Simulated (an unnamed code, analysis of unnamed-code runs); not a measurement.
# BP (F-43m):V_B (0), patterns of moments

Aim: which arrangement of moments on the neighbours of V_B in BP (F-43m) lies lowest at charge 0? Model: a cell of 54 host atoms with 1 B taken out, one relaxed structure.

Calculated with the unnamed code; plane-wave PAW DFT, PBE; single point of a defect supercell from a chosen pattern of moments, total moment held; PAW set soft_1.

### 1. Starting point

The cell holds 53 atoms: 26 B and 27 P. Its edges and angles: a = 9.648 Å, b = 9.648 Å, c = 9.648 Å, α = 60.0°, β = 60.0°, γ = 60.0°. It derives from BP (space group F-43m). Nearest the centre at fractional (0.667, 0.333, 0.667): P22 at 2.14 Å, P40 at 2.15 Å, P24 at 2.15 Å, P28 at 2.15 Å, B41 at 3.22 Å, B45 at 3.22 Å, B29 at 3.22 Å, B5 at 3.22 Å.

The cell's shortest repeat is 9.6 Å.

### 2. The first start

Dangling bonds can carry their moments parallel or opposed, and an SCF tends to stay where it starts, so several patterns are tried without symmetry.

Starting moments of +1, −1 or 0 μB sit on P22, P40, P24 and P28; their sum is held.

Input file signs.q0_M3.pbe.0/input.yaml:

```yaml
crystal:
  lattice:
    - [0.0, 6.82214757, 6.82214757]
    - [6.82214757, 0.0, 6.82214757]
    - [6.82214757, 6.82214757, 0.0]
  atoms:
    - { symbol: B, position: [4.639212e-05, 0.00016997901, 0.00014776324] }
    - { symbol: P, position: [0.24984419379, 0.25037417934, 0.24993698691] }
    - { symbol: B, position: [4.64422e-05, 0.00016904878, 0.33339989071] }
    - { symbol: P, position: [0.24984404515, 0.25037413096, 0.58360910271] }
    - { symbol: B, position: [0.00043164708, -0.00136294519, 0.66734681563] }
    - { symbol: P, position: [0.25010860068, 0.24960272076, 0.91702721124] }
    - { symbol: B, position: [5.01748e-06, 0.33356164724, 9.843149e-05] }
    - { symbol: P, position: [0.24988007153, 0.58392970532, 0.24997627421] }
    - { symbol: B, position: [0.00043601353, 0.33411954638, 0.3318618383] }
    - { symbol: P, position: [0.2501069757, 0.58379436575, 0.58283497445] }
    - { symbol: B, position: [0.00043618219, 0.33411779954, 0.6673475115] }
    - { symbol: P, position: [0.25010852692, 0.58379605703, 0.91702531655] }
    - { symbol: B, position: [4.77599e-06, 0.66686991366, 9.352344e-05] }
    - { symbol: P, position: [0.24987744708, 0.91674493974, 0.24997801595] }
    - { symbol: B, position: [4.860229e-05, 0.66691929928, 0.33339671537] }
    - { symbol: P, position: [0.24984209014, 0.91670707372, 0.58360825981] }
    - { symbol: B, position: [3.15016e-06, 0.6668674526, 0.66679369551] }
    - { symbol: P, position: [0.24987727451, 0.91674600729, 0.91716648655] }
    - { symbol: B, position: [0.3332997919, 0.00016851418, 0.00014966463] }
    - { symbol: P, position: [0.58350581666, 0.25037653692, 0.24993772372] }
    - { symbol: B, position: [0.33323955722, 0.00010828151, 0.33334256345] }
    - { symbol: P, position: [0.57588559393, 0.24274628568, 0.57597110741], spin: -1.0 }
    - { symbol: B, position: [0.33324008125, 0.0001080812, 0.66707622006] }
    - { symbol: P, position: [0.57588644981, 0.24274956297, 0.93915043714], spin: 0.0 }
    - { symbol: B, position: [0.33177235131, 0.33411603147, 0.0005290433] }
    - { symbol: P, position: [0.58273376255, 0.58379819147, 0.25020066749] }
    - { symbol: B, position: [0.33324065407, 0.33383961694, 0.33334146154] }
    - { symbol: P, position: [0.57588198269, 0.60593952553, 0.57596911251], spin: 1.0 }
    - { symbol: B, position: [0.33177262383, 0.33411541004, 0.66734752183] }
    - { symbol: P, position: [0.58273398976, 0.58379913088, 0.91703053336] }
    - { symbol: B, position: [0.33330102436, 0.66691687463, 0.00014776398] }
    - { symbol: P, position: [0.58350546804, 0.91670910723, 0.24993728039] }
    - { symbol: B, position: [0.33330050598, 0.66691514152, 0.33340005798] }
    - { symbol: P, position: [0.58350518577, 0.91670806805, 0.58361115116] }
    - { symbol: B, position: [0.33177184749, 0.66729749486, 0.6673467647] }
    - { symbol: P, position: [0.58273368224, 0.91697254868, 0.91702907391] }
    - { symbol: B, position: [0.66724927414, -0.00136583898, 0.00053159127] }
    - { symbol: P, position: [0.9169322251, 0.24960148625, 0.25020047325] }
    - { symbol: B, position: [0.66696492142, 0.00011035706, 0.33334344276] }
    - { symbol: P, position: [0.93908985313, 0.24274285992, 0.57596546086], spin: 1.0 }
    - { symbol: B, position: [0.66724921203, -0.00136575257, 0.66734688844] }
    - { symbol: P, position: [0.91693195177, 0.24960220391, 0.91702925872] }
    - { symbol: B, position: [0.66725009314, 0.33411665637, 0.0005327866] }
    - { symbol: P, position: [0.9169348318, 0.5838023665, 0.25019493638] }
    - { symbol: B, position: [0.66725070643, 0.33411628646, 0.33185890735] }
    - { symbol: P, position: [0.91693258001, 0.58379909851, 0.58283035087] }
    - { symbol: P, position: [0.91667660564, 0.58354210797, 0.91677147096] }
    - { symbol: B, position: [0.66669492961, 0.66687030768, 9.930004e-05] }
    - { symbol: P, position: [0.91705424785, 0.91675074394, 0.24997823278] }
    - { symbol: B, position: [0.66725257987, 0.66730335417, 0.33185930169] }
    - { symbol: P, position: [0.91693037467, 0.91697080662, 0.58283342291] }
    - { symbol: B, position: [0.66725096856, 0.66730042334, 0.66734800013] }
    - { symbol: P, position: [0.91693004286, 0.91697349906, 0.91702641438] }
  host:
    repeats: [3, 3, 3]
    atoms:
      - { symbol: B, position: [0.0, 0.0, 0.0] }
      - { symbol: P, position: [0.75, 0.75, 0.75] }
  symmetry: { detect: false }
basis:
  ecutwfc: 420
  xc_grid: 2
hamiltonian:
  xc: pbe
  pseudopotentials: { kind: paw, paw: { folder: soft_1 } }
kpoints:
  mp_grid: { grid: [1, 1, 1] }
magnetization:
  spin_polarized: true
  initial_magnetization: 1
  spin_locking: { lock_magnetization: hard }
scf:
  occupations: { method: fermi_dirac, width: 0.01 }
  max_iter: 100
  lower_state_search: "off"
output:
  forces: true
```

Run with:

```
$ dft run input.yaml --threads 4 --pin off --max-ram 7536MiB --backend cpu --events-out ev --progress --plain --runs-dir out
```

Numbers of over 12 decimals in the logs are rounded to 6 here.

Output:

```text
[... repeated set-up lines and file paths are left out, and long positions are rounded to six places ...]
Engine: dft, aarch64-unknown-linux-gnu
Pseudopotentials: kind: paw
Pseudopotential: B, paw, valence charge 3, recommended cutoff 420 eV (normal), soft_1/B.paw
Pseudopotential: P, paw, valence charge 5, recommended cutoff 420 eV (normal), soft_1/P.paw
Functional definition: PBE
  parameter kappa = 0.804
  parameter beta = 0.066725
  exchange = pbe_x(kappa = kappa, mu = beta*pi^2/3)
  correlation = pbe_c(beta = beta)
Crystal: 53 atoms, lattice volume = 635.029 Å³
Basis set: ecut = 420 eV, 12339 PW (Γ), exchange–correlation on 144×144×144 points (8 copies of the dense FFT grid, shifted against one another)
Bands: 160, of which v1, the nominal top of the filled ones, is band 107 counted from 1 (106 counted from 0)
Symmetry: 1 space group operations
k-points: 1
Non-local potential: B, projectors of the file, l = 0: 2, l = 1: 2, l = 2: 1
Non-local potential: P, projectors of the file, l = 0: 2, l = 1: 2, l = 2: 1
PAW form: soft (Blöchl's): semilocal exchange-correlation on the pseudo side does not see the compensation charge
PAW one-centre angular grid: B, 110 points (default); XC on 64 Gauss nodes
PAW one-centre angular grid: P, 110 points (default); XC on 64 Gauss nodes
Initial density: superposition of atomic densities (chi_scale 0.1, normalization cell)
Starting moments: Σ|m| = 3 μB on 3 of 53 sites
Initial wavefunctions: pseudopotential atomic-orbital guess
Functional: x = pbe(κ = 0.804, μ = 0.219515), c = pbe(β = 0.066725)
SCF iter   1: F=—  HF=-24481.183827 eV  |F-HF|=—  |Δ(HF+E_count)|=         —  Δρ=4.71e-2 (↑4.71e-2 ↓4.71e-2)  dr2=6.42e1  dr2_m=1.90e-1  M=1.000 μB ∫|m|=2.418 μB  β_m=0.30  ethr=3.10e-3  ⟨swp⟩=8.0  Hψ=1615  notcnv=0  defer=11
preconditioner: auto → Resta (q_TF=auto, 2.274 Å⁻¹)  ε∞=5.3  [insulator: Δε(μ)=0.190 eV  Ē_g=10.333 eV  σ=0.010 eV  W_gap=1.00  n_scr=136 (ndim 8)  ℏωp=21.5 eV  f_vac=0.000  D(μ)=0.03/eV (n_scr^D=0)  ε∞_Penn≈5.3]
spin=Collinear: Resta preconditioning applied to the charge; magnetization (m = ρ↑ − ρ↓) channel mixes plain (no charge-response kernel on spin).
SCF iter   2: F=—  HF=-24469.255361 eV  |F-HF|=—  |Δ(HF+E_count)|=    1.19e1  Δρ=3.15e-2 (↑3.15e-2 ↓3.15e-2)  dr2=2.69e1  dr2_m=1.09e-1  M=1.000 μB ∫|m|=2.439 μB  β_m=0.30  ethr=3.10e-3  ⟨swp⟩=2.0  Hψ=544  notcnv=0  defer=92
SCF iter   3: F=—  HF=-24461.473718 eV  |F-HF|=—  |Δ(HF+E_count)|=    7.78e0  Δρ=1.01e-2 (↑1.01e-2 ↓9.99e-3)  dr2=2.39e0  dr2_m=6.66e-2  M=1.000 μB ∫|m|=2.430 μB  β_m=0.30  ethr=3.10e-3  ⟨swp⟩=3.0  Hψ=471  notcnv=0  defer=92
SCF iter   4: F=—  HF=-24461.027991 eV  |F-HF|=—  |Δ(HF+E_count)|=   4.46e-1  Δρ=3.25e-3 (↑3.25e-3 ↓3.24e-3)  dr2=1.10e-1  dr2_m=3.78e-2  M=1.000 μB ∫|m|=2.454 μB  β_m=0.30  ethr=1.12e-3  ⟨swp⟩=3.0  Hψ=596  notcnv=0  defer=92
SCF iter   5: F=—  HF=-24461.095377 eV  |F-HF|=—  |Δ(HF+E_count)|=   6.74e-2  Δρ=2.42e-3 (↑2.42e-3 ↓2.39e-3)  dr2=3.29e-2  dr2_m=2.20e-2  M=1.000 μB ∫|m|=2.477 μB  β_m=0.30  ethr=5.18e-5  ⟨swp⟩=3.0  Hψ=456  notcnv=0  defer=92
SCF iter   6: F=—  HF=-24461.145678 eV  |F-HF|=—  |Δ(HF+E_count)|=   5.03e-2  Δρ=1.62e-3 (↑1.62e-3 ↓1.59e-3)  dr2=5.41e-3  dr2_m=1.30e-2  M=1.000 μB ∫|m|=2.494 μB  β_m=0.30  ethr=1.54e-5  ⟨swp⟩=3.0  Hψ=461  notcnv=0  defer=92
SCF iter   7: F=—  HF=-24461.162389 eV  |F-HF|=—  |Δ(HF+E_count)|=   1.67e-2  Δρ=1.17e-3 (↑1.15e-3 ↓1.17e-3)  dr2=4.05e-4  dr2_m=7.78e-3  M=1.000 μB ∫|m|=2.511 μB  β_m=0.30  ethr=2.54e-6  ⟨swp⟩=2.0  Hψ=456  notcnv=0  defer=92
Mixer restart at iter 7: flushing history
spin-set hold released at iteration 7 (site moments contracting): the magnetisation degrees of freedom join the quasi-Newton model from the next iteration; the mixer history was flushed
SCF iter   8: F=—  HF=-24461.168596 eV  |F-HF|=—  |Δ(HF+E_count)|=   6.21e-3  Δρ=9.24e-4 (↑9.06e-4 ↓9.24e-4)  dr2=2.24e-4  dr2_m=4.81e-3  M=1.000 μB ∫|m|=2.525 μB  β_m=0.62  ethr=1.90e-7  ⟨swp⟩=3.0  Hψ=446  notcnv=0  defer=92
SCF iter   9: F=—  HF=-24461.179635 eV  |F-HF|=—  |Δ(HF+E_count)|=   1.10e-2  Δρ=2.61e-4 (↑2.23e-4 ↓2.61e-4)  dr2=8.13e-5  dr2_m=3.36e-4  M=1.000 μB ∫|m|=2.576 μB  β_m=0.82  ethr=1.05e-7  ⟨swp⟩=4.0  Hψ=728  notcnv=0  defer=92
SCF iter  10: F=—  HF=-24461.181357 eV  |F-HF|=—  |Δ(HF+E_count)|=   1.72e-3  Δρ=1.43e-4 (↑1.43e-4 ↓8.05e-5)  dr2=9.98e-5  dr2_m=6.90e-5  M=1.000 μB ∫|m|=2.585 μB  β_m=0.91  ethr=3.82e-8  ⟨swp⟩=3.5  Hψ=736  notcnv=0  defer=92
SCF iter  11: F=—  HF=-24461.181633 eV  |F-HF|=—  |Δ(HF+E_count)|=   2.76e-4  Δρ=6.64e-5 (↑3.00e-5 ↓6.64e-5)  dr2=4.13e-5  dr2_m=1.26e-5  M=1.000 μB ∫|m|=2.586 μB  β_m=0.93  ethr=3.82e-8  ⟨swp⟩=3.0  Hψ=606  notcnv=0  defer=92
SCF iter  12: F=—  HF=-24461.181682 eV  |F-HF|=—  |Δ(HF+E_count)|=   4.91e-5  Δρ=1.51e-5 (↑1.51e-5 ↓1.20e-5)  dr2=2.43e-6  dr2_m=9.00e-7  M=1.000 μB ∫|m|=2.586 μB  β_m=0.97  ethr=1.94e-8  ⟨swp⟩=3.0  Hψ=607  notcnv=0  defer=92
SCF iter  13: F=—  HF=-24461.181684 eV  |F-HF|=—  |Δ(HF+E_count)|=   2.02e-6  Δρ=5.25e-6 (↑4.70e-6 ↓5.25e-6)  dr2=3.96e-7  dr2_m=1.14e-7  M=1.000 μB ∫|m|=2.586 μB  β_m=0.98  ethr=1.14e-9  ⟨swp⟩=3.0  Hψ=444  notcnv=0  defer=92
iter 14 did not close the SCF: its close was put off for a magnetic moment that had not settled (scf_convergence_deferred on its scf_iter line)
SCF iter  14: F=-24461.181684 eV  HF=-24461.181684 eV  |F-HF|=5.29e-9  |Δ(HF+E_count)|=   2.60e-7  Δρ=2.32e-6 (↑2.01e-6 ↓2.32e-6)  dr2=5.06e-8  dr2_m=2.13e-8  M=1.000 μB ∫|m|=2.585 μB  β_m=0.94  ethr=4.69e-11  ⟨swp⟩=5.0  Hψ=966  notcnv=0
iter 15 did not close the SCF: its close was put off for a magnetic moment that had not settled (scf_convergence_deferred on its scf_iter line)
SCF iter  15: F=-24461.181684 eV  HF=-24461.181684 eV  |F-HF|=2.06e-9  |Δ(HF+E_count)|=   6.06e-8  Δρ=6.27e-7 (↑6.27e-7 ↓5.98e-7)  dr2=2.64e-9  dr2_m=1.87e-9  M=1.000 μB ∫|m|=2.585 μB  β_m=0.97  ethr=2.38e-11  ⟨swp⟩=2.0  Hψ=930  notcnv=0
SCF iter  16: F=-24461.181684 eV  HF=-24461.181684 eV  |F-HF|=5.46e-11  |Δ(HF+E_count)|=   7.35e-9  Δρ=1.20e-7 (↑1.20e-7 ↓1.06e-7)  dr2=1.44e-10  dr2_m=5.58e-11  M=1.000 μB ∫|m|=2.585 μB  ethr=1.24e-12  ⟨swp⟩=1.0  Hψ=933  notcnv=0
SCF 1 converged in 16 iterations: F = -24461.181684 eV  dr2 = 1.44e-10
[...]
SCF converged after 16 iterations
Stability checked in part: among states of this total moment the steps that led to this state did not find it unstable. No probe was made; neither looks for a lower state of another moment (fixed_total_moment; see scf.lower_state_search)
Magnetization: 1.0000 μB (107.0000 up, 106.0000 down)
Absolute magnetization: 2.5967 μB (∫|ρ↑−ρ↓|, with the PAW one-centre terms)
Spin contamination: 1.0105 ħ² per cell (⟨S²⟩ above its minimum at these occupations)
Per-site moments (μB) at R_I (Å): [(-0.000771998, 0.810526), (0.020311, 0.810458), (0.000154267, 0.810527), [... 50 left out ...]
Free energy (F): -24461.181684 eV
Harris-Foulkes:  -24461.181684 eV  (|F-HF|=5.46e-11)
Internal energy: -24461.181684 eV  (E = F + TS)
E sigma→0 (E₀):  -24461.181684 eV
Entropy (-TS):   -0.000000 eV (-0.000 meV/atom)
Fermi energy:    9.886130 (↑ 9.869392, ↓ 9.907213) eV
--- Per-component energies (eV) ---
  E_band       = 568.057733
  E_kinetic    = 3249.662611
  E_local      = -1854.236086  (includes V_loc(G=0)·N_el)
  E_nonlocal   = 1058.179254
  E_hartree    = 539.383166
  E_xc         = -2851.665647
  E_vxc        = -2690.524626  (∫ρ·V_xc dr)
  E_paw        = -17102.417932  (= ΣΔE_a)
  E_vpaw       = -273.790003  (= ΣTr[D̂ρ^β])
  E_aug_tail   = 0.000159  (compensation charges beyond the density's cutoff)
  E_ewald      = -7500.087209
  E_smearing   = -0.000000  (= −TS)
  E_closure    = 0.000000  (closes the sum)
  Σ components = -24461.181684   (vs F -24461.181684, Δ=0.00e0)
--- Forces (eV/Å), atoms counted from 1 ---
  atom   1  B     -0.00129474    -0.00140561    -0.00133610
  atom   2  P     -0.00229248     0.01057387    -0.00247256
  [... 2 atoms left out ...]
  atom   5  B      0.01637131    -0.01142744    -0.00125786
  [... 3 atoms left out ...]
  atom   9  B      0.01634999    -0.00164240    -0.01147311
  [... 12 atoms left out ...]
  atom  22  P     -0.05344714    -0.05375292    -0.05402370
  [... 1 atom left out ...]
  atom  24  P     -0.00780693    -0.00785317    -0.00716030
  [... 3 atoms left out ...]
  atom  28  P     -0.00782445    -0.00670322    -0.00820764
  atom  29  B      0.02194063     0.02607276     0.02612080
  [... 7 atoms left out ...]
  atom  37  B     -0.00131738    -0.01190563     0.01703964
  [... 2 atoms left out ...]
  atom  40  P     -0.00654135    -0.00812154    -0.00856455
  atom  41  B      0.02620751     0.02230166     0.02620870
  [... 3 atoms left out ...]
  atom  45  B      0.02639078     0.02633539     0.02226100
  [... 8 atoms left out ...]
  max |Σ_I F_I| component: 8.52e-7 eV/Å
```

Run time: 18 s. Hardware: 4 threads of Arm Neoverse N1, shared host; peak memory 0.96 GiB.

### 3. All starts

The runs differ in the starting moments and the total held.

```tsv
functional	start	total (μB)	E = F + TS over the lowest (eV)	P22	P40	P24	P28	∫|m| (μB)
PBE	-1 1 0 1	1	0.094	-0.14	0.11	0.11	0.11	2.60
PBE	1 0 -1 1	1	0.094	0.11	0.11	-0.14	0.11	2.60
PBE	0 1 1 1	3	0.000	0.15	0.15	0.15	0.15	3.12
PBE	1 1 1 0	3	0.000	0.15	0.15	0.15	0.15	3.12
PBE	1 0 0 0	1	0.094	0.11	-0.14	0.11	0.11	2.60
PBE	0 0 0 1	1	0.094	-0.14	0.11	0.11	0.11	2.60
```

### 4. Outcome

| Item | Value |
| --- | --- |
| lowest total moment (PBE) | 3 μB |
| next total moment (PBE) | 1 μB, 0.094 eV higher |

Under PBE the 6 starts end in 2 distinct energies; a total of 3 μB lies lowest, 0.094 eV under 1 μB. In the lowest state the spheres of these neighbours hold 0.60 of the 3 μB, so most of the spin lies outside them or farther off. All runs stand on the structure relaxed at a total moment of 3 μB, which favours that state; relaxing each could change the order of states within some tenths of an eV. What this leaves open: sampling at the zone centre alone can move energies of charged and open-shell states by tenths of an eV or more in cells of this size; PBE makes the gap too small and tends to spread out bound carriers.

[Logs are printed without paths, hosts, clocks, repeated set-up lines and the standing remarks that a program may print on its own settings, such as how far it seeks lower states.]

[Hosts, paths, dates, database ids (printed as entryN), source tags and the programs' standing remarks are cut or masked in the printed files.]

[For some hosts the program warned that the k-mesh of the response run may be too coarse for force constants and the static dielectric constant; such warnings are not shown here.]
